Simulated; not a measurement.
# YN (P6_3/mmc): phonon inputs changed, part 2 of 2

Which inputs matter for the phonons of YN (P6_3/mmc), and which break the run?

DFT PBEsol, scalar-relativistic, plane waves, PseudoDojo norm-conserving pseudopotentials.

So far. Step 2 (Zone-centre response): Before it was imposed, the acoustic sum rule was missed by 1.7e-4 eV/Å². Small misses are needed for a sound result but don't prove that mesh and cutoff are converged. The lowest optical mode is real, 118 cm⁻¹. Step 4 (Test: listed wavevectors): Solved one by one, the lowest modes are 66.9 cm⁻¹ at q = (0.5, 0, 0), 66.9 cm⁻¹ at q = (0.5, 0.5, 0) and 44.3 cm⁻¹ at q = (0.25, 0, 0).

**5. Test: cold smearing 0.2 eV**

The change under test: cold smearing 0.2 eV. Against the base run the input also has a 2×2×2 q mesh.

The program narrowed the width to 0.0907 eV.

The input, input.yaml:

```yaml
crystal:
  lattice:
    - [3.9896128847, 0.0, 0.0]
    - [-1.9948064423, 3.4551061094, 0.0]
    - [0.0, 0.0, 4.8653687482]
  atoms:
    - { symbol: "Y", position: [0.3333333333, 0.6666666667, 0.75] }
    - { symbol: "Y", position: [0.6666666667, 0.3333333333, 0.25] }
    - { symbol: "N", position: [0.3333333333, 0.6666666667, 0.25] }
    - { symbol: "N", position: [0.6666666667, 0.3333333333, 0.75] }
kpoints:
  mp_grid: { grid: [6, 6, 6] }
hamiltonian:
  xc: pbesol
  pseudopotentials: { kind: nc, accuracy: standard }
scf:
  occupations: { method: cold, width: 0.2 }
output:
  eigenvalues: true
phonons:
  method: dfpt
  qmesh: [2, 2, 2]
  temperatures: { t_max: 1000, t_step: 50 }
  qpath:
    path:
      - [[0.0, 0.0, 0.0], [0.5, 0.0, 0.0], [0.33333333, 0.33333333, 0.0], [0.0, 0.0, 0.0], [0.0, 0.0, 0.5], [0.5, 0.0, 0.5], [0.33333333, 0.33333333, 0.5], [0.0, 0.0, 0.5]]
      - [[0.5, 0.0, 0.5], [0.5, 0.0, 0.0]]
      - [[0.33333333, 0.33333333, 0.5], [0.33333333, 0.33333333, 0.0]]
    npoints: 10
```

On the command line:

```sh
> dft run input.yaml --threads 4 --pin off --max-ram 7168MiB --backend cpu --events-out ev --progress --plain --runs-dir out
```

Numbers of over 12 decimals in the logs are rounded to 6 here.

What it wrote:

```text
Warning: phonons: the dynamical matrix that this run interpolates holds no multipole term above the dipole-dipole one, and a site of this crystal is no centre of inversion, so its interpolated transverse optical and acoustic branches and sound speeds can stay off near Gamma, and the density of states and the thermodynamics with them. What a run solves at a wave vector of phonons.qpoints, Gamma apart, where the deck admits one, is free of this, and under fd what a larger phonons.supercell samples
[...]
Crystal: 4 atoms, lattice volume = 67.067 Å³
Basis set: ecut = 1142.878222 eV, 5823 PW (Γ), exchange–correlation on 90×90×108 points (8 copies of the dense FFT grid, shifted against one another)
Bands: 20, of which v1, the nominal top of the filled ones, is band 16 counted from 1 (15 counted from 0)
Symmetry: 24 space group operations
k-points: 28 of 216
[...]
SCF iter   1: F=—  HF=-2789.930040 eV  |F-HF|=—  |Δ(HF+E_count)|=         —  Δρ=5.95e-2  dr2=4.08e0  ethr=3.10e-3  ⟨swp⟩=5.5  Hψ=2591  notcnv=0
[...]
SCF iter  16: F=-2788.897590 eV  HF=-2788.897590 eV  |F-HF|=9.09e-13  |Δ(HF+E_count)|=  7.28e-12  S|Δr|=  3.00e-10  Δρ=5.04e-8  dr2=1.38e-12  ethr=1.00e-12  ⟨swp⟩=6.0  Hψ=3030  notcnv=0
SCF 1 converged in 16 iterations: F = -2788.897590 eV  dr2 = 1.38e-12
[...]
iter 1 solved again at ethr=4.40e-8 eV; its pass at ethr=3.10e-3 eV (dr2=1.41e-5 eV) is discarded
[...]
SCF iter  12: F=-2788.897590 eV  HF=-2788.897590 eV  |F-HF|=9.09e-13  |Δ(HF+E_count)|=  1.77e-11  S|Δr|=  3.82e-10  Δρ=3.92e-8  dr2=7.65e-13  ethr=1.00e-12  ⟨swp⟩=2.0  Hψ=1539  notcnv=0
SCF 2 converged in 12 iterations: F = -2788.897590 eV  dr2 = 7.65e-13
k-points: 68 of 216 (irreducible under 2 space group operations, time reversal used)
[...]
SCF iter   1: F=—  HF=-2788.897586 eV  |F-HF|=—  |Δ(HF+E_count)|=         —  Δρ=6.87e-7  dr2=3.57e-10  ethr=8.19e-8  ⟨swp⟩=4.2  Hψ=10707  notcnv=0  defer=133
eigensolver tolerance schedule: the retry pair's looser diagonalisation over-reported the residual by 73349.59 of it (diagonalisation noise at an unbounded share of the residual, at the tolerance the schedule requests for it); recorded, not acted on — ethr = c·dr2/N_el stays at c = 1.0e-1
[...]
SCF iter   2: F=—  HF=-2788.897591 eV  |F-HF|=—  |Δ(HF+E_count)|=   5.23e-6  Δρ=8.85e-7  dr2=5.97e-10  ethr=1.12e-12  ⟨swp⟩=3.6  Hψ=3706  notcnv=0  defer=132
[...]
SCF iter   4: F=-2788.897591 eV  HF=-2788.897591 eV  |F-HF|=4.18e-11  |Δ(HF+E_count)|=  1.91e-11  Δρ=2.63e-7  dr2=5.27e-11  ethr=1.00e-12  ⟨swp⟩=7.9  Hψ=3808  notcnv=0
SCF 3 converged in 4 iterations: F = -2788.897591 eV  dr2 = 5.27e-11
[...]
── the response to a field inside a basis, on 8×8×8 k-points: an SCF that follows is theirs, and a resumed run solves both again ──
Bands: 17, of which v1, the nominal top of the filled ones, is band 16 counted from 1 (15 counted from 0)
k-points: 80
[...]
Eigensolver: Dense (80 Hₖ)
SCF iter   1: F=—  HF=-2788.891651 eV  |F-HF|=—  |Δ(HF+E_count)|=         —  Δρ=9.61e-5  dr2=2.10e-6  ethr=1.00e-1
[...]
SCF iter   3: F=-2788.891653 eV  HF=-2788.891653 eV  |F-HF|=1.60e-7  |Δ(HF+E_count)|=   3.87e-7  Δρ=2.45e-5  dr2=7.59e-8  ethr=8.83e-10
SCF 1 converged in 3 iterations: F = -2788.891653 eV  dr2 = 7.59e-8
[...]
WARN: eigensolver did not converge in 2 slots of this pass, the one above among them; of largest residual over every band (k=16): 1 band(s) unlocked (lowest unlocked band 19, counted from 0; max residual 1.71e-3 eV among the unlocked bands, 1.71e-3 eV over every band); of lowest unlocked band (k=9): band 19
[...]
SCF converged after 16 iterations
Stability not checked: this state was not tested for a lower state beside it, because cold or Methfessel-Paxton smearing, or corrected tetrahedra, fill the levels in a way that the test cannot read (fill_not_monotonic; see scf.lower_state_search)
Free energy (F): -2788.897590 eV
F+E_penalty+E_count: -2788.897591 eV  (lagrangian_ev)
[...]
Internal energy: -2788.897590 eV  (E = F + TS)
E sigma→0 (E₀):  -2788.897590 eV
Fermi energy:    10.432621 eV
Smearing:        width narrowed from 0.2000 eV (input) to 0.0907 eV after iteration 10, whose occupations did not sum to the number of electrons (Fermi level in a gap)
Step filling:    the computed levels leave a gap of 0.6128 eV = 6.8 smearing widths at the electron count; against every level under it full and every level over it empty, smearing changes F+E_penalty+E_count by +9.49e-8 meV and its σ→0 estimate by -2.42e-6 meV
[...]
--- Band table (eV; the first three rows and the last of 28) ---
  k-point 0: bands = [... 12 lower, 8.0322, 8.0322, 8.8256, 10.0699, 11.9477, 13.0884, 13.0884, 15.2708]
  k-point 1: bands = [... 12 lower, 7.9517, 7.9517, 8.4620, 9.2599, 12.1900, 13.4757, 13.4757, 15.7661]
  k-point 2: bands = [... 12 lower, 7.7797, 7.7797, 7.7911, 8.0855, 12.7096, 14.4792, 14.4792, 14.5411]
  k-point 27: bands = [... 12 lower, 8.3671, 8.3671, 8.6700, 8.6700, 12.3680, 12.3680, 15.0621, 15.0621]
--- Phonons (Γ-DFPT): 4 representative perturbations + reference (Σ response iterations 10) ---
  ASR residual: 3.937e-5 → 0.000e0 eV/Å²; symmetrization residual: 9.396e-7 eV/Å²
  ASR residual per site (eV/Å²): 1.73e-6 1.73e-6 3.94e-5 3.94e-5
[...]
Unit cell's response to a homogeneous field: 3 representative field directions (Σ response iterations 9)
  ε∞ (high-frequency dielectric tensor):
        6.593305     0.000000    -0.000000
        0.000000     6.593305     0.000000
       -0.000000     0.000000     9.186374
  ε⁰ (static dielectric tensor): not given — the deck does not say what the cell's rigid motions are, and on a molecule in a box or a wire the rigid rotations would enter the sum over the modes at Γ. For a crystal or a slab, whose only rigid motions are the translations, set phonons.rigid_motions: translations.
  Born effective charges Z* (e; rows j = field, columns β = displacement):
    site 0:
         3.11715    0.00000    0.00000
         0.00000    3.11715   -0.00000
         0.00000    0.00000    4.42753
    site 1:
         3.11715    0.00000    0.00000
         0.00000    3.11715   -0.00000
         0.00000    0.00000    4.42753
    site 2:
        -3.11715   -0.00000   -0.00000
        -0.00000   -3.11715    0.00000
        -0.00000    0.00000   -4.42753
    site 3:
        -3.11715   -0.00000   -0.00000
        -0.00000   -3.11715    0.00000
        -0.00000   -0.00000   -4.42753
  Z* charge neutrality: 1.173e-3 e pre-enforcement
  solved inside a basis spanned on the 6×6×6 k-mesh, on 8×8×8 k-points transformed towards the longest dipole: ε∞ is read to err by 3.9e-2, Z* by 3.9e-2 e; Z* is corrected for what the basis lacks
  optical modes at Γ without the LO–TO term, one row a degenerate level:
      ω (cm⁻¹)  modes    IR ((D/Å)²/amu)
        117.55      1            74.7496
        186.53      2             0.0000
        236.70      1             0.0000
        395.74      1             0.0000
        435.77      2            74.1022
        438.46      2             0.0000
  optical modes at Γ + LO–TO along q̂ = [1.0000, 0.0000, 0.0000]:
      ω (cm⁻¹)  modes    IR ((D/Å)²/amu)
        117.55      1            74.7496
        186.53      2             0.0000
        236.70      1             0.0000
        395.74      1             0.0000
        435.77      1            37.0511
        438.46      2             0.0000
        607.13      1            37.0511
  optical modes at Γ + LO–TO along q̂ = [0.0000, 1.0000, 0.0000]:
      ω (cm⁻¹)  modes    IR ((D/Å)²/amu)
        117.55      1            74.7496
        186.53      2             0.0000
        236.70      1             0.0000
        395.74      1             0.0000
        435.77      1            37.0511
        438.46      2             0.0000
        607.13      1            37.0511
  optical modes at Γ + LO–TO along q̂ = [0.0000, 0.0000, 1.0000]:
      ω (cm⁻¹)  modes    IR ((D/Å)²/amu)
        186.53      2             0.0000
        236.70      1             0.0000
        395.74      1             0.0000
        435.77      2            74.1022
        438.46      2             0.0000
        522.10      1            74.7496
--- Phonons (arbitrary-q DFPT): 4 irreducible q on the 2×2×2 mesh ---
  q = [0.0000, 0.0000, 0.0000] (star 1, of the zone-centre solve; hermiticity 1.66e-7, symmetrization 4.40e-11): -0.00 0.00 0.00 117.55 186.53 186.53 236.70 395.74 435.77 435.77 438.46 438.46
  q = [0.0000, 0.0000, -0.5000] (star 1, 4 solved perturbations in 160 linear systems a pass and spin channel, the states on 52 of 216 k-point pairs; hermiticity 1.73e-7, symmetrization 6.60e-10, the responses' own estimated error 4.2e-5 eV/Å²): 131.60 131.60 131.60 131.60 198.15 198.15 443.29 443.29 443.29 443.29 504.51 504.51
  q = [0.0000, -0.5000, 0.0000] (star 3, 6 solved perturbations on 52 of 216 k-point pairs; hermiticity 9.12e-8, symmetrization 7.27e-11, the responses' own estimated error 4.1e-5 eV/Å²): 66.91 152.29 203.28 219.02 221.84 245.26 307.39 351.32 367.44 422.54 530.86 536.01
[...]
mesh force constants: q→R imaginary residual 1.78e-17; ASR residual 3.937e-5 → 0.000e0 eV/Å²; symmetrization residual 1.776e-14 eV/Å²
  interpolated dispersion: 94 rows × 12 modes
  density of states and harmonic sums: on the 18×18×14 q-mesh, interpolated from the force constants of a 2×2×2 supercell (with the dipole–dipole term)
  largest difference from the sums on the solved wave vectors: F 5.42e-2 eV, S 8.68e-5 and C_V 3.19e-5 eV/K
  zero-point energy: 0.229652 eV/cell   skipped modes (ω ≤ 0): 3   left out of the sums: 5.51e-5 of the cell's modes: C_V's classical limit lies that fraction below 3 k_B per atom; for a crystal, a wire or a layer, F and S can be off by more, and a phonons.interpolated_qmesh denser along its periods is the remedy for the sampling
```

Run time: 5.3 min. Hardware: 4 threads of Arm Neoverse N1, shared host; peak memory 2.1 GiB.

Numbers from this step:

```
sum-rule residual before enforcement                    : 3.94e-5 eV/Å²
miss of the charge sum rule                             : 0.001173 e
estimated error of the dielectric tensor                : 0.03923
estimated error of the Born charges                     : 0.03884 e
lowest frequency on the path                            : 0 cm⁻¹
highest frequency on the path or at a solved wavevector : 607.1 cm⁻¹
mean frequency                                          : 308.7 cm⁻¹
Debye temperature (second moment)                       : 634 K
logarithmic mean frequency                              : 269.8 cm⁻¹
mean high-frequency dielectric constant                 : 7.458
largest Born charge (third of the trace)                : 3.554 e
top of the zone-centre spectrum with the field          : 607.1 cm⁻¹
lowest mode on the q mesh (acoustic modes at Γ apart)   : 66.91 cm⁻¹
zero-point energy per atom                              : 57.41 meV
heat capacity at 300 K                                  : 20.40 J/(mol atoms K)
vibrational entropy at 300 K                            : 21.03 J/(mol atoms K)
```

Frequencies (cm⁻¹) solved at each irreducible wavevector; negative means imaginary. Frequencies by wavevector, by row:

```csv
q in reciprocal lattice units,star,mode 1,mode 2,mode 3,mode 4,mode 10,mode 11,mode 12
0 0 0,1,0,0,0,117.5,435.8,438.5,438.5
0 0 -0.5,1,131.6,131.6,131.6,131.6,443.3,504.5,504.5
0 -0.5 0,3,66.9,152.3,203.3,219,422.5,530.9,536
0 -0.5 -0.5,3,145.2,145.2,167.3,167.3,410.4,557.8,557.8
```

Without the LO-TO term. Patterns of degenerate modes are one choice out of their space. Modes at Γ, with each element's share of the kinetic energy:

```csv
mode,frequency (cm⁻¹),symmetry,Y %,N %
1,0.0,acoustic,86,14
2,0.0,acoustic,86,14
3,0.0,acoustic,86,14
4,117.5,A2u,14,86
5,186.5,E2g,94,6
6,186.5,E2g,94,6
7,236.7,B1g,94,6
8,395.7,B1g,6,94
9,435.8,E1u,14,86
10,435.8,E1u,14,86
11,438.5,E2g,6,94
12,438.5,E2g,6,94
```

With cold smearing 0.2 eV the modes at Γ move by less than 0.1 cm⁻¹.

**6. Results**

```json
{"highest optical mode at the zone centre (no LO-TO term), base": "438 cm⁻¹", "lowest optical zone-centre mode, base": "118 cm⁻¹", "highest optical mode at the zone centre (no LO-TO term), cold smearing 0.2 eV": "438 cm⁻¹", "lowest optical zone-centre mode, cold smearing 0.2 eV": "118 cm⁻¹"}
```

In words: With Raman by displacements the run was refused at the start: Raman tensors asked of finite displacements. Solved one by one, the lowest modes are 66.9 cm⁻¹ at q = (0.5, 0, 0), 66.9 cm⁻¹ at q = (0.5, 0.5, 0) and 44.3 cm⁻¹ at q = (0.25, 0, 0). With cold smearing 0.2 eV the modes at Γ move by less than 0.1 cm⁻¹. These are harmonic frequencies at zero temperature: anharmonic shifts, linewidths and thermal expansion are left out.

[Logs are printed without paths, hosts, clocks, repeated set-up lines and the standing remarks that a program may print on its own settings, such as how far it seeks lower states.]

[Hosts, paths, dates, database ids (printed as entryN), source tags and the programs' standing remarks are cut or masked in the printed files.]
